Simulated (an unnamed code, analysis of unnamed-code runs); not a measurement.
# Charge state 0 of C_Si in SiC (F-43m)

Aim: the structure, spin and electronic states of C_Si in SiC (F-43m) with charge 0. The model is a cell of 54 host atoms with 1 Si taken out and 1 C put in.

Program: the unnamed code. Level of theory: plane-wave PAW DFT, PBE; relaxation and single points of a defect supercell. Results are calculated unless marked as measured.

### Step 1. The structure

The cell holds 54 atoms: 26 Si and 28 C. Its edges and angles: a = 9.290 Å, b = 9.290 Å, c = 9.290 Å, α = 60.0°, β = 60.0°, γ = 60.0°. It derives from SiC (space group F-43m). Nearest the centre at fractional (0.333, 0.667, 0.667): C35 at 0.00 Å, C18 at 1.90 Å, C36 at 1.90 Å, C30 at 1.90 Å, C34 at 1.90 Å, Si25 at 3.10 Å, Si17 at 3.10 Å, Si13 at 3.10 Å.

Screening for the image-charge correction: ε∞ = 7.06, ε0 = 10.43, computed on the host (DFPT, PBEsol, on the r2SCAN cell), and a cell off the functional's own equilibrium shifts the ionic part.

The cell's shortest repeat is 9.3 Å.

### Step 2. Relaxing the atoms, PBE

Random displacements of about 0.05 Å break the site symmetry at the start, so that the relaxation can reach a distorted minimum if there is one. Forces are taken at the zone centre alone.

q0.relax_smeared/input.yaml

```yaml
crystal:
  lattice:
    - [0.0, 6.56908479, 6.56908479]
    - [6.56908479, 0.0, 6.56908479]
    - [6.56908479, 6.56908479, 0.0]
  atoms:
    - { symbol: Si, position: [0.0, 0.0, 0.0] }
    - { symbol: C, position: [0.08333333, 0.08333333, 0.08333333] }
    - { symbol: Si, position: [0.0, 0.0, 0.33333333] }
    - { symbol: C, position: [0.08333333, 0.08333333, 0.41666667] }
    - { symbol: Si, position: [0.0, 0.0, 0.66666667] }
    - { symbol: C, position: [0.08333333, 0.08333333, 0.75] }
    - { symbol: Si, position: [0.0, 0.33333333, 0.0] }
    - { symbol: C, position: [0.08333333, 0.41666667, 0.08333333] }
    - { symbol: Si, position: [0.0, 0.33333333, 0.33333333] }
    - { symbol: C, position: [0.08333333, 0.41666667, 0.41666667] }
    - { symbol: Si, position: [0.0, 0.33333333, 0.66666667] }
    - { symbol: C, position: [0.08333333, 0.41666667, 0.75] }
    - { symbol: Si, position: [0.0, 0.66666667, 0.0] }
    - { symbol: C, position: [0.08333333, 0.75, 0.08333333] }
    - { symbol: Si, position: [0.0, 0.66666667, 0.33333333] }
    - { symbol: C, position: [0.08333333, 0.75, 0.41666667] }
    - { symbol: Si, position: [0.0, 0.66666667, 0.66666667] }
    - { symbol: C, position: [0.08333333, 0.75, 0.75] }
    - { symbol: Si, position: [0.33333333, 0.0, 0.0] }
    - { symbol: C, position: [0.41666667, 0.08333333, 0.08333333] }
    - { symbol: Si, position: [0.33333333, 0.0, 0.33333333] }
    - { symbol: C, position: [0.41666667, 0.08333333, 0.41666667] }
    - { symbol: Si, position: [0.33333333, 0.0, 0.66666667] }
    - { symbol: C, position: [0.41666667, 0.08333333, 0.75] }
    - { symbol: Si, position: [0.33333333, 0.33333333, 0.0] }
    - { symbol: C, position: [0.41666667, 0.41666667, 0.08333333] }
    - { symbol: Si, position: [0.33333333, 0.33333333, 0.33333333] }
    - { symbol: C, position: [0.41666667, 0.41666667, 0.41666667] }
    - { symbol: Si, position: [0.33333333, 0.33333333, 0.66666667] }
    - { symbol: C, position: [0.41666667, 0.41666667, 0.75] }
    - { symbol: Si, position: [0.33333333, 0.66666667, 0.0] }
    - { symbol: C, position: [0.41666667, 0.75, 0.08333333] }
    - { symbol: Si, position: [0.33333333, 0.66666667, 0.33333333] }
    - { symbol: C, position: [0.41666667, 0.75, 0.41666667] }
    - { symbol: C, position: [0.33333333, 0.66666667, 0.66666667] }
    - { symbol: C, position: [0.41666667, 0.75, 0.75] }
    - { symbol: Si, position: [0.66666667, 0.0, 0.0] }
    - { symbol: C, position: [0.75, 0.08333333, 0.08333333] }
    - { symbol: Si, position: [0.66666667, 0.0, 0.33333333] }
    - { symbol: C, position: [0.75, 0.08333333, 0.41666667] }
    - { symbol: Si, position: [0.66666667, 0.0, 0.66666667] }
    - { symbol: C, position: [0.75, 0.08333333, 0.75] }
    - { symbol: Si, position: [0.66666667, 0.33333333, 0.0] }
    - { symbol: C, position: [0.75, 0.41666667, 0.08333333] }
    - { symbol: Si, position: [0.66666667, 0.33333333, 0.33333333] }
    - { symbol: C, position: [0.75, 0.41666667, 0.41666667] }
    - { symbol: Si, position: [0.66666667, 0.33333333, 0.66666667] }
    - { symbol: C, position: [0.75, 0.41666667, 0.75] }
    - { symbol: Si, position: [0.66666667, 0.66666667, 0.0] }
    - { symbol: C, position: [0.75, 0.75, 0.08333333] }
    - { symbol: Si, position: [0.66666667, 0.66666667, 0.33333333] }
    - { symbol: C, position: [0.75, 0.75, 0.41666667] }
    - { symbol: Si, position: [0.66666667, 0.66666667, 0.66666667] }
    - { symbol: C, position: [0.75, 0.75, 0.75] }
  host:
    repeats: [3, 3, 3]
    atoms:
      - { symbol: Si, position: [0.0, 0.0, 0.0] }
      - { symbol: C, position: [0.25, 0.25, 0.25] }
basis:
  ecutwfc: 420
  xc_grid: 2
hamiltonian:
  xc: pbe
  pseudopotentials: { kind: paw, paw: { folder: soft_1 } }
kpoints:
  mp_grid: { grid: [1, 1, 1] }
scf:
  occupations: { method: fermi_dirac, width: 0.01 }
  max_iter: 80
output:
  forces: true
  charged_corrections:
    epsilon: 7.06
    static_epsilon: 10.43
    defect_position: [0.333333, 0.666667, 0.666667]
relax:
  f_tol: 0.01
  max_steps: 80
  random_displacement: { amplitude: 0.05, seed: 1925 }
checkpoint:
  write: "../q0.relax_smeared.run"
  compress: false
  write_wavefunctions: true
  write_every: 100000
```

Started as:

```console
> dft run input.yaml --threads 4 --pin off --max-ram 7536MiB --backend cpu --events-out ev --progress --plain --runs-dir out
```

Numbers of over 12 decimals in the logs are rounded to 6 here.

The log of the run:

```text
[... repeated set-up lines and file paths are left out, and long positions are rounded to six places ...]
Engine: dft, aarch64-unknown-linux-gnu
Pseudopotentials: kind: paw
Pseudopotential: Si, paw, valence charge 4, recommended cutoff 420 eV (normal), soft_1/Si.paw
Pseudopotential: C, paw, valence charge 4, recommended cutoff 420 eV (normal), soft_1/C.paw
Functional definition: PBE
  parameter kappa = 0.804
  parameter beta = 0.066725
  exchange = pbe_x(kappa = kappa, mu = beta*pi^2/3)
  correlation = pbe_c(beta = beta)
Crystal: 54 atoms, lattice volume = 566.950 Å³
Basis set: ecut = 420 eV, 11017 PW (Γ), exchange–correlation on 128×128×128 points (8 copies of the dense FFT grid, shifted against one another)
Bands: 162, of which v1, the nominal top of the filled ones, is band 108 counted from 1 (107 counted from 0)
Symmetry: 1 space group operations
k-points: 1
Non-local potential: Si, projectors of the file, l = 0: 2, l = 1: 2, l = 2: 1
Non-local potential: C, projectors of the file, l = 0: 2, l = 1: 2, l = 2: 1
PAW form: soft (Blöchl's): semilocal exchange-correlation on the pseudo side does not see the compensation charge
PAW one-centre angular grid: Si, 110 points (default); XC on 64 Gauss nodes
PAW one-centre angular grid: C, 110 points (default); XC on 64 Gauss nodes
Initial density: superposition of atomic densities (chi_scale 0.1, normalization cell, long waves kept (reshape's long-wave potential 0.16 eV rms))
Initial wavefunctions: pseudopotential atomic-orbital guess
Functional: x = pbe(κ = 0.804, μ = 0.219515), c = pbe(β = 0.066725)
SCF iter   1: F=—  HF=-23593.081398 eV  |F-HF|=—  |Δ(HF+E_count)|=         —  Δρ=1.43e-1  dr2=1.44e2  ethr=3.10e-3  ⟨swp⟩=6.0  Hψ=728  notcnv=0  defer=20
preconditioner: auto → Resta (q_TF=auto, 2.323 Å⁻¹)  ε∞=4.5  [insulator: Δε(μ)=3.446 eV  Ē_g=12.296 eV  σ=0.010 eV  W_gap=1.00  n_scr=112 (ndim 8)  ℏωp=22.9 eV  f_vac=0.000  D(μ)=0.00/eV (n_scr^D=0)  ε∞_Penn≈4.5]
SCF iter   2: F=—  HF=-23551.663340 eV  |F-HF|=—  |Δ(HF+E_count)|=    4.14e1  Δρ=5.09e-2  dr2=1.35e1  ethr=3.10e-3  ⟨swp⟩=4.0  Hψ=403  notcnv=0  defer=47
SCF iter   3: F=—  HF=-23548.801507 eV  |F-HF|=—  |Δ(HF+E_count)|=    2.86e0  Δρ=2.18e-2  dr2=1.95e0  ethr=3.10e-3  ⟨swp⟩=3.0  Hψ=293  notcnv=0  defer=47
SCF iter   4: F=—  HF=-23548.684640 eV  |F-HF|=—  |Δ(HF+E_count)|=   1.17e-1  Δρ=2.28e-3  dr2=2.57e-2  ethr=9.04e-4  ⟨swp⟩=2.0  Hψ=203  notcnv=0  defer=47
SCF iter   5: F=—  HF=-23548.705789 eV  |F-HF|=—  |Δ(HF+E_count)|=   2.11e-2  Δρ=5.31e-4  dr2=1.19e-3  ethr=1.19e-5  ⟨swp⟩=3.0  Hψ=236  notcnv=0  defer=47
SCF iter   6: F=—  HF=-23548.707091 eV  |F-HF|=—  |Δ(HF+E_count)|=   1.30e-3  Δρ=1.25e-4  dr2=5.84e-5  ethr=5.52e-7  ⟨swp⟩=2.0  Hψ=277  notcnv=0  defer=47
SCF iter   7: F=-23548.707145 eV  HF=-23548.707146 eV  |F-HF|=8.48e-7  |Δ(HF+E_count)|=   5.55e-5  Δρ=1.87e-5  dr2=2.09e-6  ethr=1.16e-9  ⟨swp⟩=4.0  Hψ=616  notcnv=0
SCF 1 converged in 7 iterations: F = -23548.707145 eV  dr2 = 2.09e-6
  greatest PAW one-centre occupation: 0.635 electrons in one spin orbital (limit 2), on the C atom at site 7 (counted from 0), in its partial waves of l = 0
relax step   1: F+E_penalty+E_count = -23548.70714533 eV  Δ(F+E_penalty+E_count) = +0.000e0 eV  max|allowed force component| = 2.382e0 eV/Å  Δτ_max = 0.0000 Å  (7 SCF iters, dr2 threshold 2.50e-6 eV, accepted)
[... the SCF cycles and remarks between the steps are left out from here to the last step ...]
relax step   2: F+E_penalty+E_count = -23550.57471340 eV  Δ(F+E_penalty+E_count) = -1.868e0 eV  max|allowed force component| = 1.340e0 eV/Å  Δτ_max = 0.1555 Å  (5 SCF iters, dr2 threshold 1.00e-4 eV, accepted)
relax step   3: F+E_penalty+E_count = -23551.23735586 eV  Δ(F+E_penalty+E_count) = -6.626e-1 eV  max|allowed force component| = 1.746e-1 eV/Å  Δτ_max = 0.1094 Å  (5 SCF iters, dr2 threshold 1.00e-4 eV, accepted)
relax step   4: F+E_penalty+E_count = -23551.24743933 eV  Δ(F+E_penalty+E_count) = -1.008e-2 eV  max|allowed force component| = 4.897e-3 eV/Å  Δτ_max = 0.0170 Å  (5 SCF iters, dr2 threshold 1.91e-6 eV, accepted)
iter 1 solved again at ethr=6.56e-10 eV; its pass at ethr=3.10e-3 eV (dr2=1.42e-6 eV) is discarded
SCF iter   1: F=—  HF=-23551.247469 eV  |F-HF|=—  |Δ(HF+E_count)|=         —  Δρ=1.37e-5  dr2=1.42e-6  ethr=6.56e-10  ⟨swp⟩=1.0  Hψ=453  notcnv=0  defer=47
SCF iter   2: F=—  HF=-23551.247440 eV  |F-HF|=—  |Δ(HF+E_count)|=   2.92e-5  Δρ=7.56e-6  dr2=4.08e-7  ethr=6.56e-10  ⟨swp⟩=2.0  Hψ=222  notcnv=0  defer=47
SCF iter   3: F=-23551.247440 eV  HF=-23551.247440 eV  |F-HF|=1.07e-8  |Δ(HF+E_count)|=   5.85e-8  Δρ=3.11e-6  dr2=6.92e-8  ethr=4.63e-11  ⟨swp⟩=3.0  Hψ=534  notcnv=0
SCF 5 converged in 3 iterations: F = -23551.247440 eV  dr2 = 6.92e-8
relax step   5: F+E_penalty+E_count = -23551.24743989 eV  Δ(F+E_penalty+E_count) = -5.544e-7 eV  max|allowed force component| = 5.002e-3 eV/Å  Δτ_max = 0.0000 Å  (3 SCF iters, accepted)
NSCF: frozen V_eff on 1 k-points
the band table was solved once a step of the walk had ended and its energy, with any forces and stress, was formed, with the checks that follow a solve (893 applications of the Hamiltonian). They found nothing against the state; [...]
SCF converged after 3 iterations
Free energy (F): -23551.247440 eV
Harris-Foulkes:  -23551.247440 eV  (|F-HF|=1.07e-8)
Internal energy: -23551.247440 eV  (E = F + TS)
E sigma→0 (E₀):  -23551.247440 eV
Fermi energy:    10.424453 eV
--- Per-component energies (eV) ---
  E_band       = 747.173757
  E_kinetic    = 3644.722319
  E_local      = -2742.980133  (includes V_loc(G=0)·N_el)
  E_nonlocal   = 1198.221488
  E_hartree    = 915.869901
  E_xc         = -2826.626723
  E_vxc        = -2923.337172  (∫ρ·V_xc dr)
  E_paw        = -16103.943244  (= ΣΔE_a)
  E_vpaw       = -261.195405  (= ΣTr[D̂ρ^β])
  E_aug_tail   = 0.001387  (compensation charges beyond the density's cutoff)
  E_ewald      = -7636.512434
  E_smearing   = -0.000000  (= −TS)
  E_closure    = -0.000000  (closes the sum)
  Σ components = -23551.247440   (vs F -23551.247440, Δ=0.00e0)
--- Forces (eV/Å), atoms counted from 1 ---
  atom   1  Si     0.00289018    -0.00009805     0.00004984
  atom   2  C      0.00012084    -0.00122135    -0.00066295
  [... 15 atoms left out ...]
  atom  18  C     -0.00297345     0.00493087     0.00362410
  [... 4 atoms left out ...]
  atom  23  Si     0.00067886    -0.00033023     0.00008100
  [... 1 atom left out ...]
  atom  25  Si    -0.00044865     0.00139291    -0.00055398
  [... 4 atoms left out ...]
  atom  30  C      0.00401832    -0.00319842     0.00271669
  atom  31  Si     0.00077681     0.00029937     0.00028619
  [... 2 atoms left out ...]
  atom  34  C      0.00283544     0.00380311    -0.00330196
  atom  35  C     -0.00168646    -0.00114261     0.00058029
  atom  36  C     -0.00343034    -0.00314614    -0.00500263
  [... 10 atoms left out ...]
  atom  47  Si    -0.00018894     0.00074709     0.00029070
  [... 5 atoms left out ...]
  atom  53  Si    -0.00084750    -0.00029514    -0.00001091
  [... 1 atom left out ...]
  max |Σ_I F_I| component: 1.16e-5 eV/Å
--- Band table (eV) ---
  k-point 0: bands = ["-6.1046", "-4.7598", "-3.9924", "-3.9923", [... 154 left out ...] "16.8098", "16.8099", "18.0631", "18.0631"]
--- Relaxed structure (5 steps of the walk, 5 accepted, 0 SCFs on fresh bases) ---
  F+E_penalty+E_count = -23551.24743989 eV   max|allowed force component| = 5.002e-3 eV/Å
  atoms:
    - { symbol: Si, position: [-0.000553, 0.000122, 0.000402] }
    - { symbol: C, position: [0.082809, 0.083405, 0.083696] }
    [... 15 atoms left out ...]
    - { symbol: C, position: [0.108265, 0.741593, 0.741863] }
    [... 4 atoms left out ...]
    - { symbol: Si, position: [0.331735, -0.002741, 0.665906] }
    [... 1 atom left out ...]
    - { symbol: Si, position: [0.331726, 0.338426, -0.002473] }
    [... 4 atoms left out ...]
    - { symbol: C, position: [0.407690, 0.442175, 0.741856] }
    - { symbol: Si, position: [0.331734, 0.665631, -0.002464] }
    [... 2 atoms left out ...]
    - { symbol: C, position: [0.407689, 0.741590, 0.442445] }
    - { symbol: C, position: [0.332832, 0.666739, 0.667016] }
    - { symbol: C, position: [0.407694, 0.741598, 0.741861] }
    [... 10 atoms left out ...]
    - { symbol: Si, position: [0.663357, 0.338420, 0.665898] }
    [... 5 atoms left out ...]
    - { symbol: Si, position: [0.663364, 0.665632, 0.665906] }
    [... 1 atom left out ...]
```

Elapsed: 8.7 s, on 4 threads of Arm Neoverse V2, shared host; peak memory 0.63 GiB.

Relaxation path:

| step | energy less that of the first step (eV) | largest force component (eV/Å) |
| --- | --- | --- |
| 1 | 0.0000 | 2.3819 |
| 2 | -1.8676 | 1.3396 |
| 3 | -2.5302 | 0.1746 |
| 4 | -2.5403 | 0.0049 |
| 5 | -2.5403 | 0.0050 |

The atoms that moved most (Å, from the sites as typed, ahead of the random displacement, the mean shift of all atoms taken out):

| atom | dx | dy | dz | length |
| --- | --- | --- | --- | --- |
| C30 | 0.111 | -0.111 | 0.111 | 0.193 |
| C34 | 0.111 | 0.111 | -0.111 | 0.193 |
| C18 | -0.111 | 0.111 | 0.111 | 0.193 |
| C36 | -0.111 | -0.111 | -0.111 | 0.193 |
| Si25 | 0.015 | -0.026 | 0.026 | 0.039 |
| Si47 | 0.026 | -0.026 | 0.015 | 0.039 |
| Si13 | -0.026 | 0.015 | 0.026 | 0.039 |
| Si33 | 0.026 | 0.026 | -0.015 | 0.039 |

The largest force component ends at 0.0050 eV/Å, within the tolerance of 0.01 eV/Å. The energy fell by 2.54 eV, counted from the randomly displaced start.

Neighbours of C35 at the end:

| atom | distance (Å) |
| --- | --- |
| C30 | 1.703 |
| C36 | 1.703 |
| C18 | 1.703 |
| C34 | 1.703 |
| Si25 | 3.060 |
| Si13 | 3.060 |
| Si23 | 3.060 |
| Si31 | 3.060 |
| Si21 | 3.060 |
| Si5 | 3.060 |
| Si47 | 3.060 |
| Si17 | 3.060 |
| Si53 | 3.060 |
| Si33 | 3.060 |
| Si51 | 3.060 |
| Si29 | 3.061 |

Among the atoms that came to bonding distance: C18–C35 1.70 Å (from 1.90); C30–C35 1.70 Å (from 1.90); C34–C35 1.70 Å (from 1.90).

[end of part 1 of 2]

[Logs are printed without paths, hosts, clocks, repeated set-up lines and the standing remarks that a program may print on its own settings, such as how far it seeks lower states.]

[Hosts, paths, dates, database ids (printed as entryN), source tags and the programs' standing remarks are cut or masked in the printed files.]

[A defect's name tells the site on which it was built; relaxed atoms can leave that site.]

[For some hosts the program warned that the k-mesh of the response run may be too coarse for force constants and the static dielectric constant; such warnings are not shown here.]
